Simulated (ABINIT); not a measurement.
# LiGeN (P6_3mc): RPA correlation energy against the basis, part 2 of 2

How does the RPA correlation energy of LiGeN (P6_3mc) approach its basis limit?

ABINIT 10.8.3; PBE and many-body steps on it, plane waves.

So far. Step 2 (Empty states on the mesh, 3×3×1 mesh, 266 bands): On this mesh the gap is 2.611 eV. Step 3 (RPA energy: 3×3×1 mesh, 58 bands, screening to 43.5 eV): Local fields lower ε∞ by 8 %. On a Γ-centred mesh this coarse the value itself is usually too large, while a short band sum pulls it down.

## Step 5: RPA energy: 3×3×1 mesh, 165 bands, screening to 108.8 eV

Level of this step: RPA screening on PBE, plane waves, norm-conserving pseudopotentials (ABINIT).

The input, run.abi:

```
acell 3*1.0 Angstrom
rprim 
  3.012408535488 -0.000000000022 0.000000000000
  -1.506204267725 2.608822318321 0.000000000000
  0.000000000000 0.000000000000 9.419459000000
ntypat 3
znucl 3 32 7
natom 6
typat 1 1 2 2 3 3
xred 
  0.666666666667 0.333333333333 0.743392000000
  0.333333333333 0.666666666667 0.243392000000
  -0.000000000000 -0.000000000000 0.498023000000
  -0.000000000000 -0.000000000000 0.998023000000
  0.333333333333 0.666666666667 0.603223000000
  0.666666666667 0.333333333333 0.103223000000
pp_dirpath "pseudos"
pseudos "Li.upf, Ge.upf, N.upf"
ecut 36
ngkpt 3 3 1
nshiftk 1
shiftk 0 0 0
kptopt 1
chksymbreak 0
istwfk *1
occopt 1
irdwfk 1
optdriver 3
nband 165
ecuteps 4
inclvkb 2
awtr 1
symchi 1
gwcalctyp 1
nfreqre 0
nfreqim 8
gwrpacorr 1
indata_prefix "in"
outdata_prefix "out"
tmpdata_prefix "tmp"
```

Started as:

```bash
$ OMP_NUM_THREADS=1 mpirun -n 4 abinit run.abi > log
```

Numbers of over 12 decimals in the logs are rounded to 6 here.

The log of the run:

```text
.Version 10.8.3 of ABINIT. v10.8.2 released Aug 2026.

 Symmetries : space group P6_3 m c (#186); Bravais hP (primitive hexag.)
[... echo of the input left out ...]
== DATASET  1 ==================================================================
-   mpi_nproc: 4, omp_nthreads: 1 (-1 if OMP is not activated)

--- !DatasetInfo
iteration_state: {dtset: 1, }
dimensions: {natom: 6, nkpt: 3, mband: 165, nsppol: 1, nspinor: 1, nspden: 1, mpw: 5227, }
cutoff_energies: {ecut:  36.0, pawecutdg:  -1.0, }
[...]
[... chi0 elements left out ...]
  [... further frequencies ...]

 For q-point:  0.000010 0.000020 0.000030
  dielectric constant =  12.0314
  dielectric constant without local fields =  13.5539

  Average fulfillment of the sum rule on Im[epsilon] for q-point    1 :     70.28  [%]
[... wings left out ...]
  q-point number  2        q = ( 0.333333, 0.000000, 0.000000) [r.l.u.]
--------------------------------------------------------------------------------
[... chi0 elements left out ...]
  [... further frequencies ...]

  Average fulfillment of the sum rule on Im[epsilon] for q-point    2 :     68.59  [%]

 [... 1 further q-points ...]
```

Elapsed: 36 s, on 4 MPI ranks of Arm Neoverse N1, shared host; peak memory 0.74 GiB.

Numbers from this step:

* ε∞ with local fields, on this mesh, along the program's q direction: 12.03
* the same without local fields: 13.55
* plasma frequency: 28.63 eV
* plane waves in the screening matrix: 215
* RPA correlation energy: -32.16 eV

## Step 6: RPA energy: 3×3×1 mesh, 242 bands, screening to 144.2 eV

run.abi: that of step 5 with these lines changed.

```diff
@@ -28,4 +28,4 @@
 optdriver 3
-nband 165
-ecuteps 4
+nband 242
+ecuteps 5.3
 inclvkb 2
```

The log of the run:

```text
.Version 10.8.3 of ABINIT. v10.8.2 released Aug 2026.

 Symmetries : space group P6_3 m c (#186); Bravais hP (primitive hexag.)
[... echo of the input left out ...]
== DATASET  1 ==================================================================
-   mpi_nproc: 4, omp_nthreads: 1 (-1 if OMP is not activated)

--- !DatasetInfo
iteration_state: {dtset: 1, }
dimensions: {natom: 6, nkpt: 3, mband: 242, nsppol: 1, nspinor: 1, nspden: 1, mpw: 5227, }
cutoff_energies: {ecut:  36.0, pawecutdg:  -1.0, }
[...]
[... chi0 elements left out ...]
  [... further frequencies ...]

 For q-point:  0.000010 0.000020 0.000030
  dielectric constant =  12.0019
  dielectric constant without local fields =  13.5634

  Average fulfillment of the sum rule on Im[epsilon] for q-point    1 :     85.00  [%]
[... wings left out ...]
  q-point number  2        q = ( 0.333333, 0.000000, 0.000000) [r.l.u.]
--------------------------------------------------------------------------------
[... chi0 elements left out ...]
  [... further frequencies ...]

  Average fulfillment of the sum rule on Im[epsilon] for q-point    2 :     83.38  [%]

 [... 1 further q-points ...]
```

Run time: 64 s. Hardware: 4 MPI ranks; peak memory 0.92 GiB.

This step gave:

```yaml
eps_infinity_with_local_fields_on_this_mesh_along_the_program_s_q_direction: 12.00
the_same_without_local_fields: 13.56
plasma_frequency: 28.63 eV
plane_waves_in_the_screening_matrix: 265
rpa_correlation_energy: -37.72 eV
```

## Step 7: RPA energy: 3×3×1 mesh, 100 bands, screening to 136.1 eV, 2 frequencies

run.abi: that of step 6 with these lines changed.

```diff
@@ -28,4 +28,4 @@
 optdriver 3
-nband 242
-ecuteps 5.3
+nband 100
+ecuteps 5
 inclvkb 2
@@ -35,3 +35,3 @@
 nfreqre 0
-nfreqim 8
+nfreqim 2
 gwrpacorr 1
```

The log of the run:

```text
.Version 10.8.3 of ABINIT. v10.8.2 released Aug 2026.

 Symmetries : space group P6_3 m c (#186); Bravais hP (primitive hexag.)
[... echo of the input left out ...]
== DATASET  1 ==================================================================
-   mpi_nproc: 4, omp_nthreads: 1 (-1 if OMP is not activated)

--- !DatasetInfo
iteration_state: {dtset: 1, }
dimensions: {natom: 6, nkpt: 3, mband: 100, nsppol: 1, nspinor: 1, nspden: 1, mpw: 5227, }
cutoff_energies: {ecut:  36.0, pawecutdg:  -1.0, }
[...]
[... chi0 elements left out ...]
  [... further frequencies ...]

 For q-point:  0.000010 0.000020 0.000030
  dielectric constant =  11.9608
  dielectric constant without local fields =  13.5349

  Average fulfillment of the sum rule on Im[epsilon] for q-point    1 :     53.15  [%]
[... wings left out ...]
  q-point number  2        q = ( 0.333333, 0.000000, 0.000000) [r.l.u.]
--------------------------------------------------------------------------------
[... chi0 elements left out ...]
  [... further frequencies ...]

  Average fulfillment of the sum rule on Im[epsilon] for q-point    2 :     51.61  [%]

 [... 1 further q-points ...]
```

It took 20 s on 4 MPI ranks; peak memory 0.7 GiB; 81 s of CPU time.

Numbers from this step:

* ε∞ with local fields, on this mesh, along the program's q direction: 11.96
* the same without local fields: 13.53
* plasma frequency: 28.63 eV
* plane waves in the screening matrix: 263
* RPA correlation energy: -26.57 eV

## Step 8: The rungs together

Times are wall times on 4 MPI ranks of Arm Neoverse N1, shared host, good to a factor of about two.

```csv
bands,cutoff (eV),plane waves,frequencies,E_c (eV/atom),time
58,43.5,53,8,-2.563,10 s
100,70.7,97,8,-3.831,17 s
165,108.8,215,8,-5.361,36 s
242,144.2,265,8,-6.287,64 s
100,136.1,263,2,-4.428,20 s
```

## Step 9: What came out

| Item | Value |
| --- | --- |
| 3×3×1 mesh, 58 bands, screening to 43.5 eV | -2.563 eV/atom |
| 3×3×1 mesh, 100 bands, screening to 70.7 eV | -3.831 eV/atom |
| 3×3×1 mesh, 165 bands, screening to 108.8 eV | -5.361 eV/atom |
| 3×3×1 mesh, 242 bands, screening to 144.2 eV | -6.287 eV/atom |
| limit by the two highest rungs | -8.05 eV/atom |

**Reading.** Rows off the diagonal of bands and cutoff are checks and stay out of the ladder. The energy is still falling: −0.926 eV/atom over the last rung. A line in cutoff^(−3/2) puts the limit near -8.05 eV/atom, 28 % beyond the top rung; the pair below gives -7.04, so the estimate is rough. The value holds the valence electrons of these pseudopotentials alone, on one mesh; differences between structures converge far faster than the total.

[Paths, hosts, dates, memory and timing lines, banners, echoed tables and standing remarks are left out of the program output.]

[Logs are printed without paths, hosts, clocks, repeated set-up lines and the standing remarks that a program may print on its own settings, such as how far it seeks lower states.]

[Runs of the session that timed out or met a known fault of the program may be left out.]

[Hosts, paths, dates, database ids (printed as entryN), source tags and the programs' standing remarks are cut or masked in the printed files.]

[G0W0 gaps are taken among the corrected bands and points alone; a level outside them can change the order at an edge.]

[Where the unnamed code stands beside ABINIT at settings called matched, ABINIT's density can come from a denser mesh and the files from another edition; pairs whose starting gaps differed by over 0.03 eV were left out, so agreement reads better than it is.]
